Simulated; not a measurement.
**FeSi2 (Cmce): G0W0 under other settings**

A base run on FeSi2 (Cmce), then changed inputs.

Method: G0W0 on r2SCAN, plane waves, PAW.

Report form: the programs' logs are mostly left out.

In doubt: one-shot GW on d or f shells is unsure, so the values of those runs are not to be relied on.

### 1. The starting structure

The structure is orthorhombic, space group Cmce (No. 64). Conventional cell: a = 9.863 Å, b = 7.791 Å, c = 7.833 Å, α = 90.00°, β = 90.00°, γ = 90.00°. Nearest to Fe lie 8 Si at 2.33 to 2.44 Å. Fe has 8 Si at 2.34 to 2.39 Å nearest. Nearest to Si lie 4 Fe at 2.34 to 2.43 Å and 5 Si at 2.45 to 2.59 Å. Si has 4 Fe at 2.33 to 2.44 Å and 5 Si at 2.50 to 2.59 Å nearest. Farther neighbours are not listed.

The cell and positions come from the Crystallography Open Database and are kept as given unless a step says otherwise. The default PAW set here is soft_2. Its files were made with PBE.

### 2. The base run: 2×2×2 mesh, 898 empty bands, screening to 120 eV

G0W0 replaces the xc potential by the self-energy, built once from these orbitals. Only a window of levels is corrected, while the sums run over the empty bands that the input names.

input.yaml reads:

```yaml
crystal:
  lattice:
    - [4.9315, -3.8955, 0.0]
    - [4.9315, 3.8955, 0.0]
    - [0.0, 0.0, 7.833]
  atoms:
    - { symbol: Fe, position: [0.1914, 0.8086, 0.1851] }
    - { symbol: Fe, position: [0.3086, 0.6914, 0.6851] }
    - { symbol: Fe, position: [0.8086, 0.1914, 0.8149] }
    - { symbol: Fe, position: [0.6914, 0.3086, 0.3149] }
    - { symbol: Fe, position: [0.2146, 0.2146, 0.0] }
    - { symbol: Fe, position: [0.2854, 0.2854, 0.5] }
    - { symbol: Fe, position: [0.7854, 0.7854, 0.0] }
    - { symbol: Fe, position: [0.7146, 0.7146, 0.5] }
    - { symbol: Si, position: [0.3277, 0.4177, 0.2261] }
    - { symbol: Si, position: [0.1723, 0.0823, 0.7261] }
    - { symbol: Si, position: [0.4177, 0.3277, 0.7739] }
    - { symbol: Si, position: [0.0823, 0.1723, 0.2739] }
    - { symbol: Si, position: [0.6723, 0.5823, 0.7739] }
    - { symbol: Si, position: [0.8277, 0.9177, 0.2739] }
    - { symbol: Si, position: [0.5823, 0.6723, 0.2261] }
    - { symbol: Si, position: [0.9177, 0.8277, 0.7261] }
    - { symbol: Si, position: [0.8536, 0.4028, 0.0512] }
    - { symbol: Si, position: [0.6464, 0.0972, 0.5512] }
    - { symbol: Si, position: [0.4028, 0.8536, 0.9488] }
    - { symbol: Si, position: [0.0972, 0.6464, 0.4488] }
    - { symbol: Si, position: [0.1464, 0.5972, 0.9488] }
    - { symbol: Si, position: [0.3536, 0.9028, 0.4488] }
    - { symbol: Si, position: [0.5972, 0.1464, 0.0512] }
    - { symbol: Si, position: [0.9028, 0.3536, 0.5512] }
kpoints:
  mp_grid: { grid: [2, 2, 2] }
hamiltonian:
  xc: r2scan
scf:
  occupations: { method: fixed }
gw:
  n_empty_bands: 898
  ecut_chi: 120.0
  qp_bands: [v4, c4]
  qp_kpoints: band_edges
  screening: { model: contour_deformation }
```

On the command line:

```sh
$ dft run input.yaml --threads 24 --pin off --max-ram 82944MiB --backend cuda --events-out ev --progress --plain --runs-dir out --devices 1 --max-vram 78GiB
```

Run time: 12 s. Hardware: 1 × NVIDIA GB200 (shared by 2 runs) with 24 threads of Arm Neoverse V2, shared host; peak memory 3.7 GiB; 37 s of CPU time.

Numbers from this step:

```yaml
bands_summed: 994
rpa_eps_infinity_on_this_mesh_eigenvalues: 20.84, 21.58, 21.70
plane_waves_in_the_screening_matrix: 887
q_points_in_the_mesh: 8
g0w0_gap_on_the_mesh: 1.184 eV
k_of_the_valence_top: -0.5, -0.5, 0
k_of_the_conduction_bottom: 0, 0, 0
starting_gap_on_the_mesh: 0.9668 eV
z_at_the_valence_top: 0.6587
z_at_the_conduction_bottom: 0.7257
least_direct_g0w0_gap_on_the_computed_points: 1.326 eV
```

The gap on the mesh goes from 0.97 eV to 1.18 eV, a correction of +0.22 eV, though a band edge has moved to another state.

### 3. Variant: wider window of levels

Edit input.yaml of step 2 so:

```diff
@@ -37,6 +37,6 @@
 gw:
-  n_empty_bands: 898
-  ecut_chi: 120.0
-  qp_bands: [v4, c4]
-  qp_kpoints: band_edges
+  n_empty_bands: 683
+  ecut_chi: 100
+  qp_bands: [v6, c4]
+  qp_kpoints: [[0, 0, 0]]
   screening: { model: contour_deformation }
```

It took 6.4 s on 1 × NVIDIA GB200 (shared by 2 runs) with 24 threads; peak memory 3.3 GiB; 25 s of CPU time.

Absolute levels on the run's own zero. QP, by row:

```csv
k index,band,KS (eV),Sigma_x (eV),Sigma_c (eV),Vxc (eV),Z,QP linearised (eV),QP (eV),source,doubts
0,91,12.5,-32.42,4.803,-28.52,0.6607,13.38,13.4,root,
0,92,12.6,-33.8,5.602,-29.14,0.6576,13.52,13.54,root,
0,93,12.63,-29.7,3.807,-26.7,0.6813,13.42,13.43,root,
0,94,12.84,-32.43,5.188,-28.12,0.6729,13.7,13.72,root,
0,95,12.88,-30.78,4.3,-27.3,0.682,13.68,13.7,root,
0,96,13.03,-24.08,2.027,-22.59,0.7239,13.57,13.57,root,
0,97,14.27,-23.11,-3.535,-27.55,0.6959,15.19,15.17,root,
0,98,14.35,-25.61,-3.483,-30.1,0.6811,15.39,15.36,root,
0,99,14.43,-22.76,-3.112,-26.73,0.6994,15.3,15.29,root,
0,100,14.49,-17.41,-3.621,-21.62,0.7272,15.08,15.07,root,
```

Against the base:

```csv
setting,base,variant
empty bands,898,683
screening cutoff (eV),120.0,100
levels asked,v4 to c4,v6 to c4
points asked,band edges,"[[0, 0, 0]]"
```

### 4. Variant: accuracy level

Edit input.yaml of step 3 so:

```diff
@@ -39,4 +39,5 @@
   ecut_chi: 100
-  qp_bands: [v6, c4]
-  qp_kpoints: [[0, 0, 0]]
+  qp_bands: [v4, c4]
+  qp_kpoints: band_edges
   screening: { model: contour_deformation }
+accuracy: high
```

It took 8.6 s on 1 × NVIDIA GB200 (shared by 2 runs) with 24 threads; peak memory 3.6 GiB.

The G0W0 gap on the mesh is 1.214 eV.

Against the base:

```csv
setting,base,variant
empty bands,898,683
screening cutoff (eV),120.0,100
accuracy,-,high
```

```csv
quantity,variant,base
starting gap on the mesh,0.967,0.967
G0W0 gap on the mesh,1.214,1.184
least direct G0W0 gap on the computed points,1.354,1.326
Z at the valence top,0.661,0.659
Z at the conduction bottom,0.727,0.726
```

### 5. Outcome

```json
{
  "base": "1.18 eV, 12 s",
  "wider window of levels": "direct gap at the listed points 1.35 eV, 6.4 s",
  "accuracy level": "1.21 eV, 8.6 s"
}
```

What this shows: Wider window of levels: only the listed points were computed; the least direct gap there is 1.35 eV, with empty bands, screening cutoff, levels asked and points asked changed against the base. Accuracy level: the gap moves by +0.03 eV. The variant differs from the base in empty bands, screening cutoff and accuracy together, so the change can't be laid to one of them. All runs here use a coarse mesh and modest cutoffs; they test settings and are not final values. The 2×2×2 mesh is coarse for this cell (its supercell is 13 Å along the shortest edge). The RPA ε∞ on it, from the r2SCAN start, is 20.84, 21.58 and 21.70; such meshes misread the long-range screening, most where the gap is narrow. The runs have no spin polarisation. For a closed low-spin shell that is the natural state; where a d or f shell is open it is a constraint, and the gap is then not the crystal's own. With d states at the gap, one-shot GW leans hard on its start.

[Paths, hosts, dates, memory and timing lines, banners, echoed tables and standing remarks are left out of the program output.]

[Logs are printed without paths, hosts, clocks, repeated set-up lines and the standing remarks that a program may print on its own settings, such as how far it seeks lower states.]

[Runs of the session that timed out or met a known fault of the program may be left out.]

[Cells called generated may have been cut or substituted from an entry of the Crystallography Open Database or the Materials Project.]

[Hosts, paths, dates, database ids (printed as entryN), source tags and the programs' standing remarks are cut or masked in the printed files.]
